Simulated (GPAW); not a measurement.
# Dielectric function and optical constants of Pt

Aim: the dielectric function of Pt, and the optical constants that follow from it.

Calculated with GPAW 26.7.0; DFT, PBE, plane-wave PAW (GPAW data sets), scalar-relativistic, RPA, optical limit.

This is a report of a sequence of runs, with most program output left out.

## Step 1: Set-up

The structure is cubic, space group Fm-3m (No. 225). The conventional cell has a = 3.922 Å, b = 3.922 Å, c = 3.922 Å, α = 90.00°, β = 90.00°, γ = 90.00°. Nearest to Pt lie 12 Pt at 2.77 Å.

## Step 2: Ground state

First the ground state: is it a metal or has it a gap?

This step: DFT, PBE, plane-wave PAW (GPAW data sets), scalar-relativistic, ground state (GPAW 26.7.0).

gs.py reads:

```python
from ase import Atoms
from ase.dft.bandgap import bandgap
from gpaw import GPAW, PW, FermiDirac

atoms = Atoms(['Pt'],
              cell=[[0.000000000000, 1.960900000000, 1.960900000000],
                    [1.960900000000, 0.000000000000, 1.960900000000],
                    [1.960900000000, 1.960900000000, 0.000000000000]],
              scaled_positions=[[0.000000000000, 0.000000000000, 0.000000000000]],
              pbc=[True, True, True])
atoms.calc = GPAW(mode=PW(500), xc='PBE', kpts={'size': (10, 10, 10), 'gamma': True},
                  occupations=FermiDirac(0.05), maxiter=150, txt='gs.txt')
print('energy (eV)', atoms.get_potential_energy())
print('Fermi level (eV)', atoms.calc.get_fermi_level())
print('valence electrons', atoms.calc.get_number_of_electrons())
print('gap (eV)', bandgap(atoms.calc, output=None)[0])
print('direct gap (eV)', bandgap(atoms.calc, direct=True, output=None)[0])
atoms.calc.write('gs.gpw')
```

Started as:

```console
$ OMP_NUM_THREADS=1 python gs.py
```

Wall time 5.7 s (1 thread of Arm Neoverse V1, shared host); peak memory 0.12 GiB.

Read-outs, printed or worked out from the files:

```
energy       : -6.407 eV
Fermi energy : 12.14 eV
electrons    : 16
```

There are states at the Fermi level within the smearing, so the occupations stay smeared and the carriers get a Drude term.

## Step 3: Bands for the response

The response needs many more empty bands than the density does.

This step: DFT, PBE, plane-wave PAW (GPAW data sets), scalar-relativistic, bands at fixed density (GPAW 26.7.0).

nscf.py reads:

```python
from ase.dft.bandgap import bandgap
from gpaw import GPAW, FermiDirac

calc = GPAW('gs.gpw').fixed_density(kpts={'size': (22, 22, 22), 'gamma': True}, nbands=25, convergence={'bands': 19},
                                    occupations=FermiDirac(0.05), txt='nscf.txt')
print('gap (eV)', bandgap(calc, output=None)[0])
print('direct gap (eV)', bandgap(calc, direct=True, output=None)[0])
print('top band over the Fermi level (eV)', min(calc.get_eigenvalues(kpt=k)[18] for k in range(len(calc.get_ibz_k_points()))) - calc.get_fermi_level())
calc.write('full.gpw', mode='all')
```

Started as:

```console
$ OMP_NUM_THREADS=1 python nscf.py
```

Run time: 43 s. Hardware: 1 thread; peak memory 0.21 GiB.

## Step 4: Dielectric function, RPA

Transitions between filled and empty bands, summed over the zone, give the optical response, so mesh, band count and broadening shape it.

The induced potential is part of this response.

This step: DFT, PBE, plane-wave PAW (GPAW data sets), scalar-relativistic, RPA, optical limit (GPAW 26.7.0).

df.py reads:

```python
from gpaw.response.df import DielectricFunction

df = DielectricFunction('full.gpw', frequencies={'type': 'nonlinear', 'domega0': 0.03, 'omega2': 8},
                        ecut=50,
                        eta=0.15,
                        nbands=19,
                        rate=0.05,
                        txt='df.txt')
for direction in ['x']:
    df.get_dielectric_function(xc='RPA', direction=direction, filename=f'df_{direction}.csv')
```

Started as:

```console
$ OMP_NUM_THREADS=1 python df.py
```

It took 13 s on 1 thread; peak memory 0.2 GiB.

This step gave:

* main peak of the optical conductivity above 1 eV, first axis: 1.315 eV

Some rows of df_x.csv (energy; Re and Im without local fields; Re and Im with them):

```text
0.000000, 17272.173774, -0.000000, 17272.023105, -0.000000
0.460735, -172.105533, 126.710089, -172.156322, 126.666007
0.943989, -47.436097, 48.076551, -47.478040, 48.063481
1.451455, -24.488439, 29.193092, -24.515760, 29.181801
1.984998, -15.553440, 17.834503, -15.606753, 17.841175
2.546682, -10.213343, 11.755568, -10.252614, 11.752209
3.138794, -5.228516, 9.627362, -5.275542, 9.633871
3.763875, -5.057643, 6.135865, -5.104483, 6.136341
4.424758, -3.649591, 5.196319, -3.695788, 5.199702
5.124608, -1.557872, 4.154689, -1.602248, 4.158074
5.866977, -0.402185, 3.141237, -0.447421, 3.150194
6.655862, 1.083855, 3.234760, 1.050614, 3.235306
7.495775, 0.415665, 4.274375, 0.372556, 4.290551
8.391833, 0.067861, 4.392520, 0.014749, 4.439171
9.349861, -0.245232, 4.384884, -0.313439, 4.464427
10.376517, -0.536731, 3.076344, -0.660460, 3.154282
11.479449, -0.244193, 2.509460, -0.502059, 2.491428
12.667487, -0.076578, 1.890013, -0.264742, 1.823050
13.950874, 0.173696, 1.928123, 0.010142, 1.795525
```

Table of Im ε, E ∥ x by photon energy; read off at these points:

| photon energy (eV) | Im ε, E ∥ x |
| --- | --- |
| 0.5 | 111 |
| 1.0 | 42.9 |
| 1.5 | 27.3 |
| 2.0 | 17.5 |
| 2.5 | 12.5 |
| 3.0 | 9.60 |
| 3.5 | 8.30 |
| 4.0 | 5.95 |
| 4.5 | 4.79 |
| 5.0 | 4.17 |
| 5.5 | 3.81 |
| 6.0 | 3.18 |
| 6.5 | 3.33 |
| 7.0 | 4.43 |
| 7.5 | 4.28 |
| 8.0 | 4.16 |
| 8.5 | 4.04 |
| 9.0 | 4.94 |
| 9.5 | 4.35 |
| 10.0 | 3.71 |
| 10.5 | 3.24 |
| 11.0 | 2.58 |
| 11.5 | 2.47 |
| 12.0 | 2.32 |
| 12.5 | 2.01 |
| 13.0 | 1.92 |
| 13.5 | 1.99 |

Re ε, E ∥ x against photon energy:

| photon energy (eV) | Re ε, E ∥ x |
| --- | --- |
| 0.5 | -149 |
| 1.0 | -42.2 |
| 1.5 | -22.9 |
| 2.0 | -15.4 |
| 2.5 | -10.9 |
| 3.0 | -6.48 |
| 3.5 | -6.60 |
| 4.0 | -3.12 |
| 4.5 | -3.29 |
| 5.0 | -1.83 |
| 5.5 | -1.01 |
| 6.0 | -0.0358 |
| 6.5 | 0.615 |
| 7.0 | 1.29 |
| 7.5 | 0.374 |
| 8.0 | 1.16 |
| 8.5 | 0.117 |
| 9.0 | 0.0580 |
| 9.5 | -0.717 |
| 10.0 | -0.860 |
| 10.5 | -0.787 |
| 11.0 | -0.693 |
| 11.5 | -0.499 |
| 12.0 | -0.450 |
| 12.5 | -0.467 |
| 13.0 | 0.0374 |
| 13.5 | -0.114 |

The reflectivity at normal incidence, E ∥ x by photon energy; read off at these points:

| photon energy (eV) | reflectivity at normal incidence, E ∥ x (%) |
| --- | --- |
| 0.50 | 91.2 |
| 1.00 | 82.1 |
| 1.50 | 75.8 |
| 2.00 | 71.8 |
| 2.50 | 67.8 |
| 3.00 | 59.5 |
| 3.50 | 60.8 |
| 4.00 | 48.4 |
| 4.38 | 52.5 |
| 4.50 | 50.4 |
| 5.00 | 40.8 |
| 5.50 | 34.3 |
| 6.00 | 25.0 |
| 6.50 | 21.6 |
| 7.00 | 24.1 |
| 7.38 | 27.5 |
| 7.50 | 26.8 |
| 8.00 | 23.3 |
| 8.33 | 29.4 |
| 8.50 | 27.2 |
| 9.00 | 30.6 |
| 9.50 | 33.1 |
| 10.00 | 32.9 |
| 10.10 | 33.8 |
| 10.50 | 31.5 |
| 11.00 | 29.7 |
| 11.50 | 27.3 |
| 12.00 | 26.4 |
| 12.50 | 26.3 |
| 13.00 | 19.2 |
| 13.50 | 21.4 |

Table of loss function −Im 1/ε at q → 0, E ∥ x by energy loss; read off at these points:

| energy loss (eV) | loss function −Im 1/ε at q → 0, E ∥ x |
| --- | --- |
| 0.500 | 0.00323 |
| 0.750 | 0.00755 |
| 1.000 | 0.0119 |
| 1.250 | 0.0179 |
| 1.500 | 0.0215 |
| 1.750 | 0.0271 |
| 2.000 | 0.0323 |
| 2.250 | 0.0432 |
| 2.500 | 0.0455 |
| 2.750 | 0.0609 |
| 3.000 | 0.0716 |
| 3.250 | 0.0774 |
| 3.500 | 0.0738 |
| 3.750 | 0.0945 |
| 4.000 | 0.132 |
| 4.250 | 0.116 |
| 4.500 | 0.142 |
| 4.750 | 0.176 |
| 5.000 | 0.201 |
| 5.250 | 0.219 |
| 5.500 | 0.245 |
| 5.750 | 0.285 |
| 5.918 | 0.318 |
| 6.000 | 0.314 |
| 6.250 | 0.297 |
| 6.500 | 0.290 |
| 6.750 | 0.246 |
| 7.000 | 0.208 |
| 7.250 | 0.208 |
| 7.500 | 0.232 |
| 7.750 | 0.253 |
| 7.788 | 0.255 |
| 8.000 | 0.223 |
| 8.250 | 0.202 |
| 8.500 | 0.247 |
| 8.578 | 0.255 |
| 8.750 | 0.223 |
| 9.000 | 0.202 |
| 9.250 | 0.226 |
| 9.500 | 0.224 |
| 9.750 | 0.249 |
| 10.000 | 0.256 |
| 10.250 | 0.294 |
| 10.500 | 0.291 |
| 10.750 | 0.332 |
| 11.000 | 0.361 |
| 11.250 | 0.387 |
| 11.500 | 0.388 |
| 11.750 | 0.411 |
| 12.000 | 0.415 |
| 12.250 | 0.450 |
| 12.500 | 0.472 |
| 12.750 | 0.546 |
| 12.833 | 0.546 |
| 13.000 | 0.521 |
| 13.250 | 0.490 |
| 13.500 | 0.501 |
| 13.750 | 0.535 |

Values under 1 per cm are given as 1. Absorption coefficient, E ∥ x against photon energy:

| photon energy (eV) | absorption coefficient, E ∥ x (1/cm) |
| --- | --- |
| 0.492 | 6.5e5 |
| 1.010 | 7.2e5 |
| 1.486 | 8.2e5 |
| 1.985 | 8.9e5 |
| 2.508 | 9.4e5 |
| 3.018 | 9.1e5 |
| 3.510 | 1.0e6 |
| 3.980 | 9.0e5 |
| 4.516 | 9.7e5 |
| 4.981 | 9.1e5 |
| 5.515 | 8.8e5 |
| 6.021 | 7.7e5 |
| 6.494 | 7.8e5 |
| 6.985 | 9.1e5 |
| 7.496 | 1.1e6 |
| 8.026 | 1.0e6 |
| 8.516 | 1.2e6 |
| 9.023 | 1.4e6 |
| 9.483 | 1.5e6 |
| 10.026 | 1.6e6 |
| 10.519 | 1.5e6 |
| 11.029 | 1.4e6 |
| 11.479 | 1.4e6 |
| 12.023 | 1.4e6 |
| 12.504 | 1.4e6 |
| 13.000 | 1.3e6 |
| 13.512 | 1.4e6 |

Optical constants at common wavelengths, from n + ik = √ε:

| wavelength (nm) | n | k | R (%) | 1/α |
| --- | --- | --- | --- | --- |
| 1550 | 3.52 | 8.431 | 84.6 | 15 nm |
| 1064 | 3.03 | 6.211 | 77.9 | 14 nm |
| 800 | 2.48 | 5.242 | 74.9 | 12 nm |
| 633 | 2.05 | 4.491 | 72.1 | 11 nm |
| 450 | 1.65 | 3.240 | 62.4 | 11 nm |
| 365 | 1.62 | 2.993 | 59.1 | 9.7 nm |
| 193 | 1.41 | 1.204 | 22.3 | 13 nm |

In reflection the computed colour is light grey: x = 0.322, y = 0.337, luminous reflectivity 68 %.

## Step 5: Summary of results

| Item | Value |
| --- | --- |
| main peak of the optical conductivity above 1 eV, first axis | 1.32 eV |

**Reading.** At this level (PBE, RPA) Pt is a metal; it reflects 67 % at 550 nm. In reflection the computed colour is light grey: x = 0.322, y = 0.337, luminous reflectivity 68 %. The carriers' damping of 0.05 eV is typed, not computed; it shapes the response at the lowest energies. Spin-orbit coupling is left out although heavy atoms are present. The sum runs over mesh points, so small or evenly spaced maxima can still be ripples of the mesh. In this version of GPAW the matrix elements of the optical limit are incomplete, which can lower ε − 1 by up to a tenth where first-row anions or d states rule, and shift it by more in d metals. GPAW's carrier term has the form −ωp²/(ω + i·rate)², which damps like twice the rate and fails at low energy, so the curves leave the lowest energies out.

[Machine, clock and banner lines and Python warnings are left out of the logs.]

[Logs are printed without paths, hosts, clocks, repeated set-up lines and the standing remarks that a program may print on its own settings, such as how far it seeks lower states.]

[Hosts, paths, dates, database ids (printed as entryN), source tags and the programs' standing remarks are cut or masked in the printed files.]
